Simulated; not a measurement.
# BaMoO3 (Pm-3m): from the cell to its phonons, part 2 of 3

Aim: the phonons of BaMoO3 (Pm-3m) at a cell relaxed beforehand at this level. After the zone centre comes a 4×4×4 q mesh on a 12×12×12 k mesh.

DFT PBEsol, scalar-relativistic, plane waves, PAW; PAW set soft_1.

So far. Step 2 (Linear response at the zone centre): Before it was imposed, the acoustic sum rule was missed by 2.3e-4 eV/Å². Small misses are needed for a sound result but don't prove that mesh and cutoff are converged. The lowest optical mode is real, 138 cm⁻¹.

**3. Phonons on a q mesh**

Stability and thermal properties need the whole zone. Linear response on a 4×4×4 q mesh gives force constants as far as a supercell of that size would.

Contents of input.yaml:

```yaml
crystal:
  lattice:
    - [4.009611353, 0.0, 0.0]
    - [0.0, 4.009611353, 0.0]
    - [0.0, 0.0, 4.009611353]
  atoms:
    - { symbol: Ba, position: [0.5, 0.5, 0.5] }
    - { symbol: Mo, position: [0.0, 0.0, 0.0] }
    - { symbol: O, position: [0.0, 0.5, 0.0] }
    - { symbol: O, position: [0.0, 0.0, 0.5] }
    - { symbol: O, position: [0.5, 0.0, 0.0] }
kpoints:
  mp_grid: { grid: [12, 12, 12] }
hamiltonian:
  xc: pbesol
  pseudopotentials: { kind: paw, paw: { folder: soft_1 }, xc_functional: pbe }
scf:
  occupations: { method: methfessel_paxton, width: 0.2 }
output:
  eigenvalues: true
phonons:
  method: dfpt
  qmesh: [4, 4, 4]
  temperatures: { t_max: 1000, t_step: 50 }
  qpath:
    path:
      - [[0.0, 0.0, 0.0], [0.0, 0.5, 0.0], [0.5, 0.5, 0.0], [0.0, 0.0, 0.0], [0.5, 0.5, 0.5], [0.0, 0.5, 0.0]]
      - [[0.5, 0.5, 0.5], [0.5, 0.5, 0.0]]
    npoints: 10
```

On the command line:

```
$ dft run input.yaml --threads 4 --pin off --max-ram 10240MiB --backend cpu --events-out ev --progress --plain --runs-dir out
```

Numbers of over 12 decimals in the logs are rounded to 6 here.

The program printed:

```text
[...]
Crystal: 5 atoms, lattice volume = 64.462 Å³
Basis set: ecut = 420 eV, 1237 PW (Γ), exchange–correlation on 54×54×54 points (8 copies of the dense FFT grid, shifted against one another)
Bands: 26, of which v1, the nominal top of the filled ones, is band 21 counted from 1 (20 counted from 0)
Symmetry: 48 space group operations
k-points: 84 of 1728
[...]
SCF iter   1: F=—  HF=-12450.559058 eV  |F-HF|=—  |Δ(HF+E_count)|=         —  Δρ=9.31e-2  dr2=1.26e1  ethr=3.10e-3  ⟨swp⟩=7.8  Hψ=11268  notcnv=0
[...]
SCF iter  12: F=-12447.696525 eV  HF=-12447.696525 eV  |F-HF|=3.64e-12  |Δ(HF+E_count)|=  1.46e-11  S|Δr|=    0.00e0  Δρ=3.45e-8  dr2=6.08e-13  ethr=1.00e-12  ⟨swp⟩=9.7  Hψ=11325  notcnv=0
SCF 1 converged in 12 iterations: F = -12447.696525 eV  dr2 = 6.08e-13
[...]
iter 1 solved again at ethr=4.86e-8 eV; its pass at ethr=3.10e-3 eV (dr2=2.04e-5 eV) is discarded
SCF iter   1: F=—  HF=-12447.696525 eV  |F-HF|=—  |Δ(HF+E_count)|=         —  Δρ=6.46e-7  dr2=1.92e-10  ethr=4.86e-8  ⟨swp⟩=3.4  Hψ=15727  notcnv=0
eigensolver tolerance schedule: the retry pair's looser diagonalisation over-reported the residual by 106109.12 of it (diagonalisation noise at an unbounded share of the residual, at the tolerance the schedule requests for it); recorded, not acted on — ethr = c·dr2/N_el stays at c = 1.0e-1
[...]
SCF iter   2: F=—  HF=-12447.696525 eV  |F-HF|=—  |Δ(HF+E_count)|=   3.40e-7  S|Δr|=    0.00e0  Δρ=6.38e-7  dr2=2.24e-10  ethr=1.00e-12  ⟨swp⟩=3.6  Hψ=5783  notcnv=0
[...]
SCF iter   5: F=-12447.696525 eV  HF=-12447.696525 eV  |F-HF|=9.09e-12  |Δ(HF+E_count)|=  1.82e-12  S|Δr|=    0.00e0  Δρ=5.18e-8  dr2=1.19e-12  ethr=1.00e-12  ⟨swp⟩=2.9  Hψ=5157  notcnv=0
SCF 2 converged in 5 iterations: F = -12447.696525 eV  dr2 = 1.19e-12
phonons: the bands overlap, so this run is a metal and interpolates without the dipole-dipole term. If the crystal is really an insulator or semiconductor, its LO-TO splitting is missing
NSCF: frozen V_eff on 84 k-points
[...]
DFPT response loops at q = (0, 0, 0) (fractional): preconditioner auto → Kerker (q_TF=auto, 2.540 Å⁻¹) (partly filled bands, converged f_vac=0.000); β = 1.00, the filter's whole step (`scf.mixing.beta` (0.50) is not read by the response loops under this deck's `scf.mixing.preconditioner`; to damp them name `kerker` or `kerker_dos`, under which they read `scf.mixing.beta`, and type it under 1.00, their step now; both keys bind the ground state too); Broyden in place of MSR1
[...]
SCF converged after 12 iterations
[...]
Free energy (F): -12447.696525 eV
[...]
Internal energy: -12447.694757 eV  (E = F + TS)
E sigma→0 (E₀):  -12447.696083 eV
Entropy (-TS):   -0.001768 eV (-0.354 meV/atom)
Fermi energy:    14.611153 eV
[...]
--- Band table (eV; the first three rows and the last of 84) ---
  k-point 0: bands = [... 17 lower, 10.9990, 10.9990, 10.9990, 12.6111, 12.6111, 12.6111, 16.2480, 16.2480, ... 1 higher]
  k-point 1: bands = [... 17 lower, 10.7843, 10.9302, 10.9302, 12.6221, 12.8451, 12.8451, 16.2491, 16.5421, ... 1 higher]
  k-point 2: bands = [... 17 lower, 10.3429, 10.8007, 10.8007, 12.6526, 13.3892, 13.3892, 16.2511, 16.9420, ... 1 higher]
  k-point 83: bands = [... 17 lower, 11.2394, 11.2394, 11.2394, 16.3353, 16.3353, 16.3353, 18.0627, 18.0627, ... 1 higher]
--- Phonons (Γ-DFPT): 4 representative perturbations + reference (Σ response iterations 12) ---
  ASR residual: 2.253e-4 → 0.000e0 eV/Å²; symmetrization residual: 3.652e-6 eV/Å²
  ASR residual per site (eV/Å²): 4.34e-6 2.25e-4 1.66e-4 1.66e-4 1.66e-4
[...]
--- Phonons (arbitrary-q DFPT): 10 irreducible q on the 4×4×4 mesh ---
  q = [0.0000, 0.0000, 0.0000] (star 1, of the zone-centre solve; hermiticity 3.19e-7, symmetrization 1.72e-13): -0.00 -0.00 0.00 138.42 138.42 138.42 349.49 349.49 349.49 391.27 391.27 391.27 556.34 556.34 556.34
  q = [0.0000, 0.0000, 0.2500] (star 6, 9 solved perturbations in 4536 linear systems a pass and spin channel, the states on 588 of 1728 k-point pairs; hermiticity 4.75e-7, symmetrization 7.08e-14): 67.06 67.06 106.75 140.89 140.89 185.96 343.71 343.71 361.97 385.29 385.29 436.81 552.78 552.78 601.18
[...]
q = [0.0000, 0.2500, -0.5000] (star 12, 15 solved perturbations on 588 of 1728 k-point pairs; hermiticity 2.84e-7, symmetrization 8.22e-11): 94.66 97.77 110.89 165.52 211.18 224.15 270.84 327.45 366.48 387.43 393.02 450.42 542.33 593.85 602.74
[...]
sum rule: each row above includes the acoustic sum rule's correction from the zone centre's row sums; it moved no ω² by more than (1.68 cm⁻¹)²
  mesh force constants: q→R imaginary residual 1.11e-18; ASR residual 2.253e-4 → 0.000e0 eV/Å²; symmetrization residual 1.421e-14 eV/Å²
  interpolated dispersion: 62 rows × 15 modes
  density of states and harmonic sums: on the 16×16×16 q-mesh, interpolated from the force constants of a 4×4×4 supercell (no non-analytic term)
  largest difference from the sums on the solved wave vectors: F 1.10e-2 eV, S 1.49e-5 and C_V 3.98e-6 eV/K
  zero-point energy: 0.299604 eV/cell   skipped modes (ω ≤ 0): 3   left out of the sums: 4.88e-5 of the cell's modes: C_V's classical limit lies that fraction below 3 k_B per atom; for a crystal, a wire or a layer, F and S can be off by more, and a phonons.interpolated_qmesh denser along its periods is the remedy for the sampling
```

The job ended after 41 min (4 threads of Arm Neoverse V1, shared host; peak memory 6 GiB).

Numbers from this step:

* lowest frequency on the path: 0 cm⁻¹
* highest frequency on the path or at a solved wavevector: 635.5 cm⁻¹
* mean frequency: 322.2 cm⁻¹
* Debye temperature (second moment): 679 K
* logarithmic mean frequency: 269.8 cm⁻¹
* lowest mode on the q mesh (acoustic modes at Γ apart): 67.06 cm⁻¹
* zero-point energy per atom: 59.92 meV
* heat capacity at 300 K: 19.96 J/(mol atoms K)
* vibrational entropy at 300 K: 21.32 J/(mol atoms K)
* edges of the widest gap between branches, on path and mesh: 460.9, 534.7 cm⁻¹

Frequencies (cm⁻¹) solved at each irreducible wavevector; negative means imaginary. Frequencies by wavevector, by row:

```
q in reciprocal lattice units  star  mode 1  mode 2  mode 3  mode 4  mode 13  mode 14  mode 15
                        0 0 0     1       0       0       0   138.4    556.3    556.3    556.3
                     0 0 0.25     6    67.1    67.1   106.8   140.9    552.8    552.8    601.2
                     0 0 -0.5     3    94.8    94.8     133   144.8    547.8    547.8    591.1
                  0 0.25 0.25    12    81.2    84.3   114.7   151.6    548.4    601.5    601.5
                  0 0.25 -0.5    12    94.7    97.8   110.9   165.5    542.3    593.9    602.7
                  0 -0.5 -0.5     3    94.6     100     100   185.4    534.7    604.2    618.8
               0.25 0.25 0.25     8    95.9    95.9   108.6   194.1    600.3    600.3    603.5
               0.25 0.25 -0.5    12      98   107.6   111.3   198.5    597.1    597.3    605.7
               0.25 -0.5 -0.5     6   107.7   109.5   109.5   197.6    599.3    606.8      623
               -0.5 -0.5 -0.5     1   118.6   118.6   118.6   193.6    628.1    628.1    635.5
```

Interpolated from a 4×4×4 q mesh. The phonon branches at the labelled points (cm⁻¹):

```
    point  branch 1  branch 2  branch 3  branch 4  branch 12  branch 13  branch 14  branch 15
        Γ         0         0         0       138        391        556        556        556
  halfway        67        67       107       141        437        553        553        601
        X        95        95       133       145        461        548        548        591
  halfway        95        98       111       166        450        542        594        603
        M        95       100       100       185        433        535        604        619
  halfway        81        84       115       152        442        548        602        602
        Γ         0         0         0       138        391        556        556        556
  halfway        96        96       109       194        439        600        600        604
        R       119       119       119       194        410        628        628        636
  halfway        98       108       111       198        440        597        597        606
        X        95        95       133       145        461        548        548        591
jump to R       119       119       119       194        410        628        628        636
  halfway       108       110       110       198        421        599        607        623
        M        95       100       100       185        433        535        604        619
```

The phonon density of states has structure finer than the step of the table below, so its rows give means over 25 cm⁻¹, whole bins alone (the curve runs from 2.5 to 638 cm⁻¹). Peaks (cm⁻¹: height): 92.5: 0.0938, 112.5: 0.120, 202.5: 0.0590, 332.5: 0.0379, 392.5: 0.0919, 442.5: 0.0457, 602.5: 0.101.

Tetrahedra on a 16×16×16 mesh, mean over bins of 5 cm-1. Interpolated from a 4×4×4 q mesh. Table of phonon density of states by wavenumber; means over each step:

wavenumber (cm⁻¹), phonon density of states (1/cm⁻¹/cell) and a bar:
```
       25      0.001 
       50      0.003 #
       75      0.016 ######
      100      0.081 ##############################
      125      0.019 #######
      150      0.018 #######
      175      0.024 #########
      200      0.043 ################
      225      0.032 ############
      250      0.018 #######
      275      0.012 ####
      300      0.018 #######
      325      0.033 ############
      350      0.026 ##########
      375      0.032 ############
      400      0.064 ########################
      425      0.014 #####
      450      0.025 #########
      475      0.000 
      500      0.000 
      525      0.000 
      550      0.024 #########
      575      0.022 ########
      600      0.060 ######################
      625      0.013 #####
```

The partial phonon density of states has structure finer than the step of the table below, so its rows give means over 20 cm⁻¹, whole bins alone (the curve runs from -10 to 663 cm⁻¹). Peaks (cm⁻¹: height): Ba 108.5: 0.0803; Mo 108.5: 0.00456, 205.9: 0.0242, 392.2: 0.0112, 443.0: 0.00519; O 205.9: 0.0243, 328.7: 0.0329, 396.4: 0.0701, 443.0: 0.0317, 553.0: 0.0294, 603.8: 0.0823.

Phonopy on the run's constants, 15x15x15 mesh, Gaussian sigma 4.8 cm-1. Interpolated from a 4×4×4 q mesh. Partial phonon density of states against wavenumber; means over each step; values in 1/cm⁻¹/cell:

```
wavenumber (cm⁻¹)       Ba       Mo        O
                0   2.3e-5   1.4e-5   9.0e-6
               20   2.0e-4   1.3e-4   6.2e-5
               40  0.00105   5.2e-4   2.6e-4
               60  0.00399  0.00128   6.2e-4
               80   0.0232  0.00284  0.00123
              100   0.0729  0.00420  0.00110
              120   0.0335  0.00209   4.0e-4
              140  0.00303  0.00559  0.00211
              160  0.00291   0.0134  0.00461
              180  0.00221   0.0166  0.00579
              200  0.00277   0.0220   0.0183
              220  0.00201   0.0200   0.0136
              240  0.00145   0.0159  0.00822
              260   2.2e-4  0.00546  0.00740
              280   7.4e-5  0.00335  0.00936
              300   8.5e-5  0.00379   0.0137
              320   7.8e-5  0.00358   0.0265
              340   2.8e-5  0.00242   0.0300
              360   3.1e-6  0.00225   0.0209
              380   1.7e-5  0.00524   0.0374
              400   4.0e-5  0.00703   0.0558
              420   1.2e-5  0.00115   0.0138
              440   6.2e-5  0.00400   0.0261
              460   1.8e-5  0.00175  0.00802
              480        0   8.8e-6   3.3e-5
              500        0        0        0
              520        0   1.2e-5   1.4e-4
              540        0   8.6e-4   0.0111
              560        0  0.00172   0.0257
              580        0  0.00103   0.0219
              600        0  0.00140   0.0589
              620        0   3.3e-4   0.0260
              640        0   8.7e-7   8.9e-4
```

Harmonic thermodynamic functions per atom, from the density of states. Interpolated from a 4×4×4 q mesh. Thermodynamic functions, by row:

```
T (K)  F_vib (meV/atom)  S (J/mol-atom/K)  C_V (J/mol-atom/K)
    0             59.92                 0                   0
   50             59.73             1.428                3.37
  100             57.99             5.416               8.614
  200              47.9             13.96               16.16
  300             29.49             21.32               19.96
  400              4.16             27.35               21.84
  500            -26.85             32.35               22.86
  600            -62.62             36.57               23.45
  700            -102.5             40.22               23.83
  800            -145.8             43.42               24.08
  900            -192.3             46.26               24.25
 1000            -241.6             48.83               24.38
```

Harmonic mean-square displacement, third of the trace. Interpolated from a 4×4×4 q mesh. Mean square displacements, by row:

```
T (K)  Ba1 U_eq (Å²)  Mo2 U_eq (Å²)  O3 U_eq (Å²)  O4 U_eq (Å²)  O5 U_eq (Å²)
    0        0.00121        8.70e-4       0.00291       0.00291       0.00291
  100        0.00206        0.00114       0.00316       0.00316       0.00316
  300        0.00542        0.00248       0.00512       0.00512       0.00512
  600        0.01068        0.00476       0.00908       0.00908       0.00908
```

Symmetry leaves 10 wavevectors to solve. The lowest mode among them, the acoustic zeros apart, lies at q = (0, 0, 0.25) and is real, 67.1 cm⁻¹.

**4. Isotope substitution, element Ba, natural mass 137.327 amu**

An isotope changes the mass and not the force constants, so no new electronic calculation is needed; the shifts show which modes move this element.

(Continued in part 3 of 3.)

[Logs are printed without paths, hosts, clocks, repeated set-up lines and the standing remarks that a program may print on its own settings, such as how far it seeks lower states.]

[Hosts, paths, dates, database ids (printed as entryN), source tags and the programs' standing remarks are cut or masked in the printed files.]
